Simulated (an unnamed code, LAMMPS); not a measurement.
# Settings and their price: liquid Zn37Hg47Te84 at 1800 K (168 atoms)

Density of this cell: 6.90 g/cm³. The cell holds 168 atoms: 37 Zn, 47 Hg and 84 Te. Its edges and angles: a = 17.580 Å, b = 17.580 Å, c = 17.580 Å, α = 90.0°, β = 90.0°, γ = 90.0°. 168 atoms (37 Zn, 47 Hg, 84 Te) placed at random at 6.9 g/cm³, melted at 2500 K for 10 ps at fixed volume with the Stillinger-Weber II-VI potential (Zhou et al., Phys. Rev. B 88, 085309 (2013)). Snapshot at the end of a hold of 5 ps at 1800 K and fixed volume.

Geometry: as in the input.

Reference run: Kohn-Sham DFT, PBE, PAW (set soft_2), plane waves (unnamed code), cutoff 420 eV, Γ point, fermi-dirac smearing of 0.025 eV.

```
r.m.s. force component : 0.6335 eV/Å
SCF cycles             : 12
time                   : 75 s on 56 threads of Arm Neoverse N1, host not shared
```

Q: Estimate how much each variant changes the results, and its time and memory.
- band solver Davidson
- double precision throughout
- exchange-correlation on the plain grid
- looser SCF threshold
- tighter SCF threshold
- more empty bands
- Anderson mixing
- support functions low
- support functions medium
- support functions high
- support functions, mixed precision
- support functions, no search for missed states
- memory capped at 14.4 GiB
- memory capped at 8.4 GiB

Differences are against the plane-wave reference (Kohn-Sham DFT, PBE, PAW (set soft_2), plane waves), whose r.m.s. force component is 0.634 eV/Å. Energies are set beside the reference only for runs with its functional, potentials and electron count. Times are for 56 threads of Arm Neoverse N1, host not shared.

| run | Δ force, r.m.s. (meV/Å) | share of r.m.s. force (%) | Δ energy (meV/atom) | cycles | time | host memory (GiB) |
| --- | --- | --- | --- | --- | --- | --- |
| reference | - | - | - | 12 | 75 s | 16 |
| band solver Davidson | 0.003 | 5.0e-4 | 0 | 12 | 3.5 min | 21 |
| double precision throughout | 0 | 0 | 0 | 12 | 3.1 min | 14 |
| exchange-correlation on the plain grid | 0.147 | 0.0232 | -0.016 | 12 | 74 s | 16 |
| looser SCF threshold | 0.234 | 0.037 | 4.0e-4 | 7 | 55 s | 16 |
| tighter SCF threshold | 0.005 | 8.0e-4 | 0 | 17 | 1.8 min | 16 |
| more empty bands | 0.001 | 1.0e-4 | 0 | 12 | 95 s | 21 |
| Anderson mixing | 0.003 | 4.0e-4 | 0 | 13 | 75 s | 16 |
| support functions low | 0.803 | 0.127 | -1.60 | 15 | 3.6 min | 11 |
| support functions medium | 0.742 | 0.117 | -1.60 | 18 | 4.6 min | 11 |
| support functions high | 0.376 | 0.0593 | -1.67 | 22 | 11 min | 24 |
| support functions, mixed precision | 0.742 | 0.117 | -1.60 | 18 | 4.6 min | 9.6 |
| support functions, no search for missed states | 0.742 | 0.117 | -1.60 | 18 | 4.6 min | 11 |
| memory capped at 14.4 GiB | 0.002 | 3.0e-4 | 0 | 12 | 1.9 min | 12 |
| memory capped at 8.4 GiB | 0.002 | 4.0e-4 | 0 | 12 | 2.4 min | 6.4 |

Double precision throughout and more empty bands had no effect here: forces stay within 0.002 meV/Å and the energy within 0.002 meV/atom. Among numerical settings that move the forces the force difference runs from 0.003 meV/Å (band solver Davidson) to 0.80 meV/Å (support functions low). At 168 atoms the fastest of the runs at a preset level, support functions low, takes 2.9 times the time of plane waves, in 15 SCF cycles against 12. Differences between support functions and plane waves include what basis error the plane-wave run still has. 

[Logs are printed without paths, hosts, clocks, repeated set-up lines and the standing remarks that a program may print on its own settings, such as how far it seeks lower states.]

[Hosts, paths, dates, database ids (printed as entryN), source tags and the programs' standing remarks are cut or masked in the printed files.]
